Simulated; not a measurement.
# Sensitivity of the G0W0 gap of CaTiO3 (I4/mcm)

Aim: change settings of a G0W0 run on CaTiO3 (I4/mcm) and see what moves.

Program: an electronic-structure code. Level of theory: G0W0 on LDA, plane waves, PAW. Results are calculated unless marked as measured.

**1. The structure**

The structure is tetragonal, space group I4/mcm (No. 140). The conventional cell has a = 5.498 Å, b = 5.498 Å, c = 7.783 Å, α = 90.00°, β = 90.00°, γ = 90.00°. Nearest to Ca lie 12 O at 2.63 to 2.87 Å. Nearest to Ti lie 6 O at 1.95 Å. Nearest to O lie 2 Ti at 1.95 Å and 4 Ca at 2.75 Å. Nearest to O lie 2 Ti at 1.95 Å and 4 Ca at 2.63 to 2.87 Å. Farther neighbours and most contacts between anions are not listed.

Coordinates:

```cif
data_structure
_symmetry_space_group_name_H-M 'I4/mcm'
_symmetry_Int_Tables_number 140
_cell_length_a 5.4984
_cell_length_b 5.4984
_cell_length_c 7.7828
_cell_angle_alpha 90.000
_cell_angle_beta 90.000
_cell_angle_gamma 90.000
_cell_volume 235.29
loop_
_atom_site_label
_atom_site_type_symbol
_atom_site_symmetry_multiplicity
_atom_site_Wyckoff_symbol
_atom_site_fract_x
_atom_site_fract_y
_atom_site_fract_z
_atom_site_occupancy
Ca1 Ca 4 b 0.00000 0.50000 0.25000 1
Ti1 Ti 4 c 0.00000 0.00000 0.00000 1
O1 O 4 a 0.00000 0.00000 0.25000 1
O2 O 8 h 0.22840 0.72840 0.00000 1
```

The cell and positions come from the Crystallography Open Database and are kept as given unless a step says otherwise. The default PAW set here is soft_2. Its files were made with PBE.

**2. The base run: 4×4×4 mesh, 755 empty bands, screening to 200 eV, plasmon pole**

Now the one-shot GW correction: screening in the RPA, then the self-energy of the levels asked for.

The input, input.yaml:

```yaml
crystal:
  lattice:
    - [-2.7492, 2.7492, 3.8914]
    - [2.7492, -2.7492, 3.8914]
    - [2.7492, 2.7492, -3.8914]
  atoms:
    - { symbol: Ca, position: [0.75, 0.25, 0.5] }
    - { symbol: Ca, position: [0.25, 0.75, 0.5] }
    - { symbol: Ti, position: [0.0, 0.0, 0.0] }
    - { symbol: Ti, position: [0.5, 0.5, 0.0] }
    - { symbol: O, position: [0.25, 0.25, 0.0] }
    - { symbol: O, position: [0.75, 0.75, 0.0] }
    - { symbol: O, position: [0.7284, 0.2284, 0.9568] }
    - { symbol: O, position: [0.2284, 0.2716, 0.5] }
    - { symbol: O, position: [0.2716, 0.7716, 0.0432] }
    - { symbol: O, position: [0.7716, 0.7284, 0.5] }
kpoints:
  mp_grid: { grid: [4, 4, 4] }
hamiltonian:
  xc: lda
scf:
  occupations: { method: fixed }
gw:
  n_empty_bands: 755
  ecut_chi: 200.0
  qp_bands: [v3, c3]
  qp_kpoints: band_edges
  screening: { model: godby_needs }
```

Run with:

```
> dft run input.yaml --threads 3 --pin off --max-ram 64512MiB --backend cuda --events-out ev --progress --plain --runs-dir out --devices 1 --max-vram 24GiB  # rebuilt from the run's record
```

Numbers of over 12 decimals in the logs are rounded to 6 here.

The log of the run:

```text
GPUs: using 1 of 1 available (devices: 1).
Engine: dft, x86_64-unknown-linux-gnu
Pseudopotentials: kind: paw
Pseudopotential: Ca, paw, valence charge 10, recommended cutoff 420 eV (normal), Ca.paw
Pseudopotential: Ti, paw, valence charge 12, recommended cutoff 420 eV (normal), Ti.paw
Pseudopotential: O, paw, valence charge 6, recommended cutoff 420 eV (normal), O.paw
Functional definition: SPW92
  exchange = slater_x
  correlation = pw_c
device memory: the entry about to start is reckoned to put 2.7 GiB on a device that reports 69.1 GiB free (of which the cap on the GPU budget leaves the run 24.0 GiB)
GPU FFT provider: cuFFT
GPU libraries: cuBLAS 13.8.2, cuFFT 12.4.0, cuSOLVER 12.3.4
Crystal: 10 atoms, lattice volume = 117.646 Å³
Basis set: ecut = 420 eV, 2277 PW (Γ)
Bands: 50, of which v1, the nominal top of the filled ones, is band 40 counted from 1 (39 counted from 0)
Symmetry: 16 space group operations
Space group: I4/mcm (ITA 140), of the structure as read, at distance tolerance 4.9e-5 Å
k-points: 13 of 64
Non-local potential: Ca, projectors of the file, l = 0: 3, l = 1: 2, l = 2: 2
Non-local potential: Ti, projectors of the file, l = 0: 3, l = 1: 2, l = 2: 3, l = 3: 1
Non-local potential: O, projectors of the file, l = 0: 2, l = 1: 2, l = 2: 1
PAW form: soft (Blöchl's): semilocal exchange-correlation on the pseudo side does not see the compensation charge
PAW frozen core: Ca, regenerated for the run's functional, and the local potential with it (the file was generated under x = pbe(κ = 0.804, μ = 0.219515), c = pbe(β = 0.066725))
PAW frozen core: Ti, regenerated for the run's functional, and the local potential with it (the file was generated under x = pbe(κ = 0.804, μ = 0.219515), c = pbe(β = 0.066725))
PAW frozen core: O, regenerated for the run's functional, and the local potential with it (the file was generated under x = pbe(κ = 0.804, μ = 0.219515), c = pbe(β = 0.066725))
PAW one-centre angular grid: Ca, 110 points (default); XC on 64 Gauss nodes
PAW one-centre angular grid: Ti, 590 points (default); XC on 64 Gauss nodes
PAW one-centre angular grid: O, 110 points (default); XC on 64 Gauss nodes
Initial density: superposition of atomic densities (neutral atoms: chi_scale 0, normalization atom), corrected by the library's trained network
Initial wavefunctions: pseudopotential atomic-orbital guess
GPU buffer pool allocated for 64000 grid points (all kernels)
GPU transforms: local potential and band sums: pruned to the plane-wave sphere, on 40×40×40
Functional: x = slater, c = lda
SCF iter   1: F=—  HF=-11794.517467 eV  |F-HF|=—  |Δ(HF+E_count)|=         —  Δρ=2.01e-2  dr2=4.54e-1  ethr=1.77e-3  ⟨swp⟩=4.3  Hψ=2353  notcnv=0  defer=78
[...]
E_paw        = -4506.203448  (= ΣΔE_a)
  E_vpaw       = -685.436565  (= ΣTr[D̂ρ^β])
  E_aug_tail   = 0.015251  (compensation charges beyond the density's cutoff)
  E_ewald      = -5812.928791
  E_core_change = 1.799761  (= ΣΔE_core)
  E_smearing   = -0.000000  (= −TS)
  E_closure    = -0.000000  (closes the sum)
  Σ components = -11794.417908   (vs F -11794.417908, Δ=0.00e0)
--- Band table (eV; the first three rows and the last of 13) ---
  k-point 0: bands = [... 36 lower, 8.1753, 8.4555, 8.5808, 8.5808, 10.4410, 10.4410, 10.4471, 12.6974, ... 6 higher]
  k-point 1: bands = [... 36 lower, 7.9114, 7.9646, 7.9704, 8.5654, 10.5097, 11.4818, 11.5058, 12.5404, ... 6 higher]
  k-point 2: bands = [... 36 lower, 6.8943, 7.8759, 7.8907, 8.5274, 10.5910, 12.3128, 12.3258, 12.3304, ... 6 higher]
  k-point 12: bands = [... 36 lower, 6.8809, 7.9211, 7.9211, 8.4661, 10.6200, 12.2822, 12.2822, 12.4746, ... 6 higher]
--- G₀W₀: ω_p = 30.6206 eV, 64 q-points, 755 empty bands' worth ---
  eigenvalues of the whole cell's RPA ε∞ on this k-mesh (on a slab, of 1 + 4πα/V) = 6.3909, 6.3909, 6.4261; static W/v taken at q = 0 is 0.156186
  GN-PPA: 17362574/36543367 pairs with Re ω̃² < 0 across q-mesh
  bands read: the sum over 795 bands ends inside a degenerate multiplet in 2 slots, whose members it reads at an even weight; the widest, k=5: bands 795 to 796 (counted from 1) at 1/2 each
  gw.qp_kpoints: band_edges: 12 of 13 stored k-points solved, in 1 pass; an edge of the gap read off the rows below is read off those points alone
    valence top: of the k-points left out ik 6 came nearest to being solved in a further pass, in band 40 (counted from 1, as in the quasiparticle table): it holds the edge there only if its correction is more favourable than any solved in that band by at least 0.507 eV; those differ by 0.068 eV
    conduction bottom: of the k-points left out ik 6 came nearest to being solved in a further pass, in band 41 (counted from 1, as in the quasiparticle table): it holds the edge there only if its correction is more favourable than any solved in that band by at least 1.022 eV; those differ by 0.071 eV
    ik  band        ε_KS         Σx   Σc(E_QP)       V_xc       Z   E_QP_lin       E_QP  E_QP is
     0    38      8.4555   -25.5245     4.4298   -20.8126  0.7584     8.1729     8.1735  root
     0    39      8.5808   -25.7241     4.3820   -21.0745  0.7576     8.3126     8.3131  root
     0    40      8.5808   -25.7241     4.3820   -21.0745  0.7576     8.3126     8.3131  root
     0    41     10.4410   -12.7605    -6.5092   -20.7402  0.7764    11.9288    11.9115  root
     0    42     10.4410   -12.7605    -6.5092   -20.7402  0.7764    11.9288    11.9115  root
     0    43     10.4471   -12.6321    -6.6081   -20.7288  0.7766    11.9526    11.9357  root
     1    38      7.9646   -26.0422     4.3498   -21.3985  0.7635     7.6701     7.6707  root
     1    39      7.9704   -25.9940     4.3273   -21.3735  0.7645     7.6763     7.6773  root
[...]
12    40      8.4661   -25.6536     4.4750   -20.8938  0.7579     8.1808     8.1814  root
    12    41     10.6200   -13.0016    -6.8550   -21.3685  0.7712    12.1506    12.1320  root
    12    42     12.2822   -14.8371    -7.0397   -23.4230  0.7596    13.8682    13.8283  root
    12    43     12.2822   -14.8371    -7.0397   -23.4230  0.7596    13.8682    13.8283  root
[key lines of the parts left out:]
SCF converged after 8 iterations
Free energy (F): -11794.417908 eV
Fermi energy:    8.580790 eV
```

The job ended after 75 s (1 × NVIDIA H100 80GB HBM3 (shared by 3 runs) with 3 threads of AMD EPYC 7R13 (Zen 3), shared host; peak memory 6.3 GiB).

In the SCF lines HF is the Harris–Foulkes energy and dr2 the Hartree energy of the density residual, in eV; the loop may stop once dr2 is under the threshold and the program's other checks hold. Hψ counts applications of the Hamiltonian.

Numbers from this step:

| Item | Value |
| --- | --- |
| bands summed | 795 |
| plasmon-pole fit frequency | 30.62 eV |
| RPA ε∞ on this mesh (eigenvalues) | 6.391, 6.391, 6.426 |
| plane waves in the screening matrix | 749 |
| q-points in the mesh | 64 |
| G0W0 gap on the mesh | 3.598 eV |
| k of the valence top | 0, 0, 0 |
| k of the conduction bottom | 0, 0, 0 |
| starting gap on the mesh | 1.860 eV |
| Z at the valence top | 0.7576 |
| Z at the conduction bottom | 0.7764 |
| least direct G0W0 gap on the computed points | 3.598 eV |

The gap on the mesh goes from 1.86 eV to 3.60 eV, a correction of +1.74 eV. Between the two edge states, bare exchange in place of the xc potential would open the gap by 12.63 eV, and correlation takes back 10.89 eV.

**3. Variant: plasmon pole at a typed frequency**

Edit input.yaml of step 2 so:

```diff
@@ -23,4 +23,4 @@
 gw:
-  n_empty_bands: 755
-  ecut_chi: 200.0
+  n_empty_bands: 267
+  ecut_chi: 100
   qp_bands: [v3, c3]
@@ -28 +28,2 @@
   screening: { model: godby_needs }
+  plasmon_pole_fit_frequency: 10
```

The log of the run:

```text
GPUs: using 1 of 1 available (devices: 1).
[...]
GPU FFT provider: cuFFT
GPU libraries: cuBLAS 13.8.2, cuFFT 12.4.0, cuSOLVER 12.3.4
Crystal: 10 atoms, lattice volume = 117.646 Å³
Basis set: ecut = 420 eV, 2277 PW (Γ)
Bands: 50, of which v1, the nominal top of the filled ones, is band 40 counted from 1 (39 counted from 0)
[... 1 set-up line as in the run before ...]
[...]
k-points: 13 of 64
[...]
GPU buffer pool allocated for 64000 grid points (all kernels)
[...]
SCF iter   1: F=—  HF=-11794.517467 eV  |F-HF|=—  |Δ(HF+E_count)|=         —  Δρ=2.01e-2  dr2=4.54e-1  ethr=1.77e-3  ⟨swp⟩=4.3  Hψ=2353  notcnv=0  defer=78
[...]
SCF iter   8: F=-11794.417908 eV  HF=-11794.417908 eV  |F-HF|=4.80e-8  |Δ(HF+E_count)|=   2.11e-7  Δρ=8.11e-6  dr2=6.93e-8  ethr=1.25e-10  ⟨swp⟩=12.3  Hψ=3086  notcnv=0
SCF 1 converged in 8 iterations: F = -11794.417908 eV  dr2 = 6.93e-8
[...]
NSCF: frozen V_eff on 13 k-points
[...]
G₀W₀ screening: q 1/13
[... further progress lines ...]
[...]
SCF converged after 8 iterations
Free energy (F): -11794.417908 eV
[...]
Internal energy: -11794.417908 eV  (E = F + TS)
E sigma→0 (E₀):  -11794.417908 eV
Fermi energy:    8.580790 eV
[...]
--- Band table (eV; the first three rows and the last of 13) ---
  k-point 0: bands = [... 36 lower, 8.1753, 8.4555, 8.5808, 8.5808, 10.4410, 10.4410, 10.4471, 12.6974, ... 6 higher]
  k-point 1: bands = [... 36 lower, 7.9114, 7.9646, 7.9704, 8.5654, 10.5097, 11.4818, 11.5058, 12.5404, ... 6 higher]
  k-point 2: bands = [... 36 lower, 6.8943, 7.8759, 7.8907, 8.5274, 10.5910, 12.3128, 12.3258, 12.3304, ... 6 higher]
  k-point 12: bands = [... 36 lower, 6.8809, 7.9211, 7.9211, 8.4661, 10.6200, 12.2822, 12.2822, 12.4746, ... 6 higher]
--- G₀W₀: ω_p = 10.0000 eV, 64 q-points, 267 empty bands' worth ---
[...]
GN-PPA: 2027198/4513285 pairs with Re ω̃² < 0 across q-mesh
[...]
0    38      8.4555   -25.5245     4.7744   -20.8126  0.7239     8.5180     8.5180  root
     0    39      8.5808   -25.7241     4.7295   -21.0745  0.7242     8.6605     8.6606  root
     0    40      8.5808   -25.7241     4.7295   -21.0745  0.7242     8.6605     8.6606  root
     0    41     10.4410   -12.7605    -6.2289   -20.7402  0.7363    12.2215    12.1919  root
     0    42     10.4410   -12.7605    -6.2289   -20.7402  0.7363    12.2215    12.1919  root
     0    43     10.4471   -12.6321    -6.3318   -20.7288  0.7361    12.2419    12.2120  root
     1    38      7.9646   -26.0422     4.7026   -21.3985  0.7299     8.0235     8.0235  root
     1    39      7.9704   -25.9940     4.6823   -21.3735  0.7296     8.0322     8.0323  root
[...]
12    40      8.4661   -25.6536     4.8207   -20.8938  0.7232     8.5270     8.5271  root
    12    41     10.6200   -13.0016    -6.5805   -21.3685  0.7301    12.4390    12.4064  root
    12    42     12.2822   -14.8371    -6.7977   -23.4230  0.7087    14.1098    14.0704  root
    12    43     12.2822   -14.8371    -6.7977   -23.4230  0.7087    14.1098    14.0704  root
```

The job ended after 55 s (1 × NVIDIA H100 80GB HBM3 (shared by 3 runs) with 3 threads; peak memory 1.9 GiB).

The G0W0 gap on the mesh is 3.531 eV.

Against the base:

| setting | base | variant |
| --- | --- | --- |
| empty bands | 755 | 267 |
| screening cutoff (eV) | 200.0 | 100 |
| plasmon pole fit frequency | - | 10 |

| quantity | variant | base |
| --- | --- | --- |
| starting gap on the mesh | 1.860 | 1.860 |
| G0W0 gap on the mesh | 3.531 | 3.598 |
| least direct G0W0 gap on the computed points | 3.531 | 3.598 |
| Z at the valence top | 0.724 | 0.758 |
| Z at the conduction bottom | 0.736 | 0.776 |

**4. What came out**

```yaml
base: 3.60 eV, 75 s
plasmon_pole_at_a_typed_frequency: 3.53 eV, 55 s
```

Plasmon pole at a typed frequency: the gap moves by −0.07 eV. The variant differs from the base in empty bands, screening cutoff and plasmon pole fit frequency together, so the change can't be laid to one of them. All runs here use a coarse mesh and modest cutoffs; they test settings and are not final values.

[Paths, hosts, dates, memory and timing lines, banners, echoed tables and standing remarks are left out of the program output.]

[Logs are printed without paths, hosts, clocks, repeated set-up lines and the standing remarks that a program may print on its own settings, such as how far it seeks lower states.]

[Runs of the session that timed out or met a known fault of the program may be left out.]

[Cells called generated may have been cut or substituted from an entry of the Crystallography Open Database or the Materials Project.]

[Hosts, paths, dates, database ids (printed as entryN), source tags and the programs' standing remarks are cut or masked in the printed files.]
